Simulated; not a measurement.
# From PBE to G0W0: GaS (layers cut from the bulk crystal), part 2 of 2

How far does one-shot GW move the PBE gap of GaS (layers cut from the bulk crystal)?

PBE, then G0W0 on it, plane waves, PAW. Known limits of the many-body steps: not at the basis limit; coarse mesh for a sheet; no spin-orbit coupling.

So far. Step 3 (Bands along the symmetry lines): The gap is indirect, with the least direct gap 0.12 eV higher.

## (4) One-shot GW

G0W0 replaces the xc potential by the self-energy, built once from these orbitals. Only a window of levels is corrected, while the sums run over the empty bands that the input names. This step takes PAW set soft_1 files.

This step: G0W0 on PBE, plane waves, PAW; PAW set soft_1.

Input file input.yaml:

```yaml
crystal:
  lattice:
    - [3.5926900727, 0.0, 0.0]
    - [-1.7963450364, 3.1113608709, 0.0]
    - [0.0, 0.0, 47.9]
  atoms:
    - { symbol: S, position: [0.6666666667, 0.3333333333, 0.3709528429] }
    - { symbol: Ga, position: [0.3333333333, 0.6666666667, 0.3937448396] }
    - { symbol: Ga, position: [0.3333333333, 0.6666666667, 0.4448805094] }
    - { symbol: S, position: [0.6666666667, 0.3333333333, 0.4675880382] }
    - { symbol: S, position: [0.3333333333, 0.6666666667, 0.5324119618] }
    - { symbol: Ga, position: [0.6666666667, 0.3333333333, 0.5551194906] }
    - { symbol: Ga, position: [0.6666666667, 0.3333333333, 0.6062551604] }
    - { symbol: S, position: [0.3333333333, 0.6666666667, 0.6290471571] }
  periodic: [true, true, false]
kpoints:
  mp_grid: { grid: [6, 6, 1] }
hamiltonian:
  xc: pbe
  pseudopotentials: { kind: paw, paw: { folder: soft_1 } }
scf:
  occupations: { method: fixed }
  convergence: { dr2_threshold: 1.0e-10 }
gw:
  n_empty_bands: 429
  ecut_chi: 50.0
  qp_bands: [v2, c2]
  qp_kpoints: band_edges
  screening: { model: contour_deformation }
```

Started as:

```console
$ dft run input.yaml --threads 4 --pin off --max-ram 17510MiB --backend cpu --events-out ev --progress --plain --runs-dir out
```

Numbers of over 12 decimals in the logs are rounded to 6 here.

The program printed:

```text
[...]
Crystal: 8 atoms, lattice volume = 535.434 Å³
Basis set: ecut = 420 eV, 10265 PW (Γ)
Bands: 46, of which v1, the nominal top of the filled ones, is band 38 counted from 1 (37 counted from 0)
Symmetry: 12 space group operations
[...]
k-points: 7 of 36
[...]
SCF iter   1: F=—  HF=-18746.399576 eV  |F-HF|=—  |Δ(HF+E_count)|=         —  Δρ=2.49e-2  dr2=3.77e0  ethr=3.10e-3  ⟨swp⟩=6.7  Hψ=1451  notcnv=0  defer=38
[...]
SCF iter  14: F=-18745.532048 eV  HF=-18745.532048 eV  |F-HF|=2.73e-10  |Δ(HF+E_count)|=  1.46e-10  Δρ=6.04e-8  dr2=5.24e-11  ethr=1.00e-12  ⟨swp⟩=20.0  Hψ=1883  notcnv=0
SCF 1 converged in 14 iterations: F = -18745.532048 eV  dr2 = 5.24e-11
[...]
G₀W₀ screening: q 1/7
[... further progress lines ...]
SCF converged after 14 iterations
Free energy (F): -18745.532048 eV
[...]
Internal energy: -18745.532048 eV  (E = F + TS)
E sigma→0 (E₀):  -18745.532048 eV
Fermi energy:    -5.975799 eV
[...]
--- Band table (eV; the first three rows and the last of 7) ---
  k-point 0: bands = [... 34 lower, -6.9814, -6.9814, -6.6797, -5.9758, -3.7804, -3.4104, -2.6735, -2.5629, ... 4 higher]
  k-point 1: bands = [... 34 lower, -7.3745, -7.3232, -6.4380, -6.0031, -2.7713, -2.6501, -2.4264, -2.2784, ... 4 higher]
  k-point 2: bands = [... 34 lower, -7.9604, -7.8935, -6.7347, -6.6842, -3.6352, -3.3633, -3.1517, -2.9554, ... 4 higher]
  k-point 6: bands = [... 34 lower, -7.9203, -7.9203, -7.5327, -7.5327, -3.6716, -3.4078, -2.3837, -2.3837, ... 4 higher]
  ° read free of the cell's end (the report's vacuum.weakly_bound_levels)
--- G₀W₀: contour deformation, 6 samples at zero and on the imaginary axis and 2 off it, 36 q-points, 429 empty bands' worth ---
  eigenvalues of the whole cell's RPA ε∞ on this k-mesh (on a slab, of 1 + 4πα/V) = 1.2577, 2.9210, 2.9210; static W/v taken at q = 0 is 0.475320
  bands read: the sum over 467 bands ends inside a degenerate multiplet in 1 slot, whose members it reads at an even weight; the widest, k=0: bands 467 to 468 (counted from 1) at 1/2 each
  gw.qp_kpoints: band_edges: 7 of 7 stored k-points solved, in 2 passes; an edge of the gap read off the rows below is read off those points alone
    ik  band        ε_KS         Σx   Σc(E_QP)       V_xc       Z   E_QP_lin       E_QP  E_QP is
     0    37     -6.6797   -16.3321     1.8430   -13.9078  0.7604    -7.2670    -7.2610  root
     0    38     -5.9758   -16.8256     1.6458   -14.7574  0.7666    -6.4007    -6.3982  root
     0    39     -3.7804   -10.2727    -3.3405   -14.5125  0.7892    -2.8705    -2.8811  root
     0    40     -3.4104   -10.4511    -3.4103   -14.8318  0.7837    -2.4264    -2.4401  root
     1    37     -6.4380   -16.5755     1.8192   -14.2187  0.7633    -6.9802    -6.9755  root
     1    38     -6.0031   -17.1181     1.7451   -14.9336  0.7658    -6.4452    -6.4425  root
     1    39     -2.7713   -10.6180    -3.5486   -15.2040  0.7770    -1.7159    -1.7340  root
     1    40     -2.6501   -10.4174    -3.5997   -15.0700  0.7760    -1.5779    -1.5973  root
     2    37     -6.7347   -16.6507     1.8425   -14.2953  0.7620    -7.2519    -7.2476  root
     2    38     -6.6842   -16.7476     1.8352   -14.4001  0.7625    -7.2008    -7.1966  root
     2    39     -3.6352    -7.6108    -3.3649   -11.5266  0.7925    -3.0802    -3.0843  root
     2    40     -3.3633    -7.9486    -3.3953   -11.9548  0.7877    -2.7468    -2.7523  root
     3    37     -7.6078   -15.9468     1.9780   -13.3556  0.7550    -8.2291    -8.2211  root
     3    38     -7.3460   -16.1121     1.8772   -13.6619  0.7602    -7.9251    -7.9190  root
     3    39     -3.8681    -8.2063    -3.2185   -11.9197  0.7904    -3.3700    -3.3731  root
     3    40     -3.7104    -8.9284    -3.3122   -13.0121  0.7898    -2.9311    -2.9391  root
     4    37     -6.4659   -16.8365     1.8193   -14.5134  0.7636    -6.9736    -6.9697  root
     4    38     -6.3736   -17.0555     1.8354   -14.7446  0.7635    -6.8526    -6.8491  root
     4    39     -2.5801    -8.1099    -3.5291   -12.2987  0.7810    -1.9130    -1.9205  root
     4    40     -2.4586    -8.4555    -3.5628   -12.7299  0.7778    -1.7377    -1.7470  root
     5    37     -7.3082   -16.2917     1.9436   -13.7723  0.7582    -7.8903    -7.8839  root
     5    38     -7.0793   -16.4708     1.8622   -14.0708  0.7620    -7.6220    -7.6171  root
     5    39     -3.2088    -8.2327    -3.2883   -12.0395  0.7838    -2.6864    -2.6903  root
     5    40     -3.1442    -8.2581    -3.2961   -12.0841  0.7829    -2.6101    -2.6143  root
     6    37     -7.5327   -16.4088     1.9838   -13.8624  0.7597    -8.1011    -8.0953  root
     6    38     -7.5327   -16.4088     1.9838   -13.8624  0.7597    -8.1011    -8.0953  root
     6    39     -3.6716    -7.1625    -3.2250   -10.8055  0.7906    -3.2513    -3.2536  root
     6    40     -3.4078    -7.5337    -3.2801   -11.2723  0.7863    -2.9462    -2.9492  root
```

Wall time 4.3 min (4 threads of Arm Neoverse V2, shared host); peak memory 3.8 GiB; 17 min of CPU time.

This step gave:

```yaml
bands_summed: 467
plane_waves_in_the_screening_matrix: 415
q_points_in_the_mesh: 36
g0w0_gap_on_the_mesh: 3.025 eV
k_of_the_valence_top: 0, 0, 0
k_of_the_conduction_bottom: 0, -0.5, 0
starting_gap_on_the_mesh: 2.108 eV
z_at_the_valence_top: 0.7666
z_at_the_conduction_bottom: 0.7904
least_direct_g0w0_gap_on_the_computed_points: 3.517 eV
```

The gap on the mesh goes from 2.11 eV to 3.03 eV, a correction of +0.92 eV. Between the two edge states, bare exchange in place of the xc potential would open the gap by 5.78 eV, and correlation takes back 4.86 eV. The start differs from the 2.08 eV found before because this mesh misses an edge.

Limits: finite bands, cutoff and mesh; coarse mesh for a sheet; no spin-orbit coupling. v1 is the top filled band, c1 the lowest empty one. Levels before and after the correction, in eV, zero at the valence-band top of each column:

```tsv
	conduction bottom	valence top
Kohn-Sham	2.11	0.00
G0W0	3.03	0.00
```

```tsv
	level	occupation	energy (eV)
Kohn-Sham	Γ v2	2	-0.704
Kohn-Sham	Γ v1	2	0.000
Kohn-Sham	Γ c1	0	2.195
Kohn-Sham	Γ c2	0	2.565
Kohn-Sham	(0 -0.5 0) v2	2	-1.632
Kohn-Sham	(0 -0.5 0) v1	2	-1.370
Kohn-Sham	(0 -0.5 0) c1	0	2.108
Kohn-Sham	(0 -0.5 0) c2	0	2.265
G0W0	Γ v2	2	-0.863
G0W0	Γ v1	2	0.000
G0W0	Γ c1	0	3.517
G0W0	Γ c2	0	3.958
G0W0	(0 -0.5 0) v2	2	-1.823
G0W0	(0 -0.5 0) v1	2	-1.521
G0W0	(0 -0.5 0) c1	0	3.025
G0W0	(0 -0.5 0) c2	0	3.459
```

How the two edges are built up, in eV (the quasiparticle level is the starting level plus Σx plus Σc less Vxc):

```tsv
run	edge	start	Σx	Σc	Vxc	Z	QP
G0W0	valence top	-5.98	-16.83	1.65	-14.76	0.77	-6.40
G0W0	conduction bottom	-3.87	-8.21	-3.22	-11.92	0.79	-3.37
```

The mesh misses an edge: the PBE gap is 2.11 eV on it and 2.08 eV over path and its own mesh together. Taking the shift of +0.92 eV as rigid gives 3.00 eV for the zone.

## (5) What spin-orbit coupling does to the gap

The many-body steps leave out spin-orbit coupling, so its effect is taken from a two-component run, with twice the bands.

This step: DFT, PBE with spin-orbit coupling, plane waves, PAW; PAW set soft_1.

Changes to input.yaml since step 4:

```diff
@@ -17,13 +17,25 @@
   mp_grid: { grid: [6, 6, 1] }
+  band_path:
+    path:
+      - [0.0, 0.0, 0.0]
+      - [0.5, 0.0, 0.0]
+      - [0.3333333333, 0.3333333333, 0.0]
+      - [0.1, 0.0, 0.0]
+    npoints: 1
 hamiltonian:
   xc: pbe
-  pseudopotentials: { kind: paw, paw: { folder: soft_1 } }
+  pseudopotentials: { kind: paw_fr, paw: { folder: soft_1 } }
 scf:
   occupations: { method: fixed }
-  convergence: { dr2_threshold: 1.0e-10 }
-gw:
-  n_empty_bands: 429
-  ecut_chi: 50.0
-  qp_bands: [v2, c2]
-  qp_kpoints: band_edges
-  screening: { model: contour_deformation }
+  n_extra_bands: 12
+magnetization:
+  noncollinear: true
+  spin_orbit: true
+output:
+  eigenvalues: true
+  forces: true
+  stress: true
+  write_density: true
+  write_potential: true
+  elf: true
+  volumetric_format: npy
```

The program printed:

```text
[...]
non-collinear run that drives no moment, with spin-orbit: no starting moment large enough to seed its density (crystal.atoms[].spin), no starting occupations that ask for one, no magnetisation constraint and no magnetic field, so the semilocal B_xc is pinned to zero
Crystal: 8 atoms, lattice volume = 535.434 Å³
Basis set: ecut = 420 eV, 10265 PW (Γ), exchange–correlation on 50×50×648 points (8 copies of the dense FFT grid, shifted against one another)
Bands: 88, of which v1, the nominal top of the filled ones, is band 76 counted from 1 (75 counted from 0)
Symmetry: 12 space group operations + 12 with time reversal
[...]
k-points: 7 of 36
Projection manifold: j_resolved (fully-relativistic pseudo-atomic orbitals)
[...]
SCF iter   1: F=—  HF=-18746.732600 eV  |F-HF|=—  |Δ(HF+E_count)|=         —  Δρ=2.49e-2  dr2=3.76e0  dr2_m=0.00e0 (ungated)  ethr=3.10e-3  |M|=0.00e0 ∫|m|=0.00e0 μB  |m|>n=0.0e0 m-floor=0.0e0 τ_xc=0.0e0  β_m=0.30  ⟨swp⟩=6.9  Hψ=1669  notcnv=0  defer=48
[...]
spin=Noncollinear: Resta preconditioning applied to the charge; magnetization (m_x, m_y, m_z) channels mix plain (no charge-response kernel on spin).
SCF iter   2: F=—  HF=-18746.005620 eV  |F-HF|=—  |Δ(HF+E_count)|=   7.27e-1  Δρ=1.64e-2  dr2=1.14e0  dr2_m=0.00e0 (ungated)  ethr=3.10e-3  |M|=0.00e0 ∫|m|=0.00e0 μB  |m|>n=0.0e0 m-floor=0.0e0 τ_xc=0.0e0  β_m=0.46  ⟨swp⟩=2.9  Hψ=504  notcnv=0  defer=46
[...]
site 3: m = (+0.0000, +0.0000, +0.0000) μB, |m| = 0.0000 μB  (R = 0.97 Å)
  site 4: m = (+0.0000, +0.0000, +0.0000) μB, |m| = 0.0000 μB  (R = 0.97 Å)
  site 5: m = (+0.0000, +0.0000, +0.0000) μB, |m| = 0.0000 μB  (R = 0.97 Å)
  site 6: m = (+0.0000, +0.0000, +0.0000) μB, |m| = 0.0000 μB  (R = 0.97 Å)
  site 7: m = (+0.0000, +0.0000, +0.0000) μB, |m| = 0.0000 μB  (R = 0.97 Å)
Free energy (F): -18745.874093 eV
[...]
Internal energy: -18745.874093 eV  (E = F + TS)
E sigma→0 (E₀):  -18745.874093 eV
Fermi energy:    -5.973309 eV
[...]
--- Forces (eV/Å), atoms counted from 1 ---
  atom   1  S      0.00000000    -0.00000000    -0.08079367
  atom   2  Ga     0.00000000    -0.00000000    -0.06407549
  atom   3  Ga     0.00000000    -0.00000000     0.00102798
  atom   4  S     -0.00000000    -0.00000000    -0.01318654
  atom   5  S      0.00000000     0.00000000     0.01318654
  atom   6  Ga    -0.00000000     0.00000000    -0.00102798
  atom   7  Ga    -0.00000000     0.00000000     0.06407549
  atom   8  S      0.00000000     0.00000000     0.08079367
  max |Σ_I F_I| component: 1.39e-17 eV/Å
--- 2D stress c σ (N/m, compression-positive) ---
        2.880004       0.000000       0.000000
        0.000000       2.880004       0.000000
        0.000000       0.000000       0.000000
  P = ½ c Tr σ = 2.8800 N/m
--- Band table (eV; the first three rows and the last of 7) ---
  k-point 0: bands = [... 72 lower, -6.6742, -6.6742, -5.9733, -5.9733, -3.7797, -3.7797, -3.4100, -3.4100, ... 8 higher]
  k-point 1: bands = [... 72 lower, -6.4366, -6.4366, -6.0020, -6.0020, -2.7707, -2.7707, -2.6498, -2.6498, ... 8 higher]
  k-point 2: bands = [... 72 lower, -6.7338, -6.7338, -6.6834, -6.6834, -3.6350, -3.6350, -3.3631, -3.3631, ... 8 higher]
  k-point 6: bands = [... 72 lower, -7.5426, -7.5426, -7.5228, -7.5228, -3.6713, -3.6713, -3.4066, -3.4066, ... 8 higher]
[key lines of the parts left out:]
SCF converged after 10 iterations
Magnetization: |M| = 0.0000 μB,  M = (+0.0000, +0.0000, +0.0000) μB
```

Run time: 49 s. Hardware: 4 threads; peak memory 2.9 GiB; 3.2 min of CPU time.

Numbers from this step:

- gap: 2.078 eV
- valence top at: k = (0.100, 0.000, 0.000)
- conduction bottom at: M
- least direct gap: 2.194 eV
- cell height: 47.90 Å
- thickness between outer atoms: 12.36 Å
- ionisation potential (top face): 5.946 eV
- electron affinity (top face): 3.868 eV

The gap is that of PBE.

With spin-orbit coupling the PBE gap goes from 2.079 eV to 2.078 eV, a change of −0.001 eV, read at the same corners and edge points and on the mesh. Added to the G0W0 gap, 2.997 eV (3.025 eV on the mesh, less 0.029 eV for edges off it), it gives 2.996 eV.

## (6) Summary of results

```json
{
 "PBE gap": "2.08 eV, indirect",
 "G0W0 gap on the mesh": "3.03 eV, from k = Γ to k = (0.000, -0.500, 0.000)",
 "G0W0 gap over the zone (rigid shift)": "3.00 eV",
 "with the spin-orbit change": "3.00 eV",
 "GW settings": "6×6×1 mesh, 429 empty bands, screening to 50 eV, PAW set soft_1 files",
 "known limits": "not at the basis limit; coarse mesh for a sheet"
}
```

**Reading.** The correction moves the gap on the mesh from 2.11 eV to 3.03 eV (+0.92 eV): the valence edge shifts by −0.42 eV and the conduction edge by +0.50 eV on the run's own scale; in a sheet such absolute shifts are far from their band limit. Z is 0.77 and 0.79 at the edges, as usual for well-defined quasiparticles. The GW step took 4.3 min, about 29 times the 9.1 s of the PBE step. The run is at finite bands, cutoff and mesh; with a second rung (218 bands and 28 eV gave 2.95 eV, 467 bands and 50 eV 3.03 eV), a line in one over the bands estimates the limit at 3.09 eV on this mesh. The mesh in the plane is coarse for a sheet; gap and any exciton binding can still move on denser ones.

[Paths, hosts, dates, memory and timing lines, banners, echoed tables and standing remarks are left out of the program output.]

[Logs are printed without paths, hosts, clocks, repeated set-up lines and the standing remarks that a program may print on its own settings, such as how far it seeks lower states.]

[Runs of the session that timed out or met a known fault of the program may be left out.]

[Cells called generated may have been cut or substituted from an entry of the Crystallography Open Database or the Materials Project.]

[Hosts, paths, dates, database ids (printed as entryN), source tags and the programs' standing remarks are cut or masked in the printed files.]
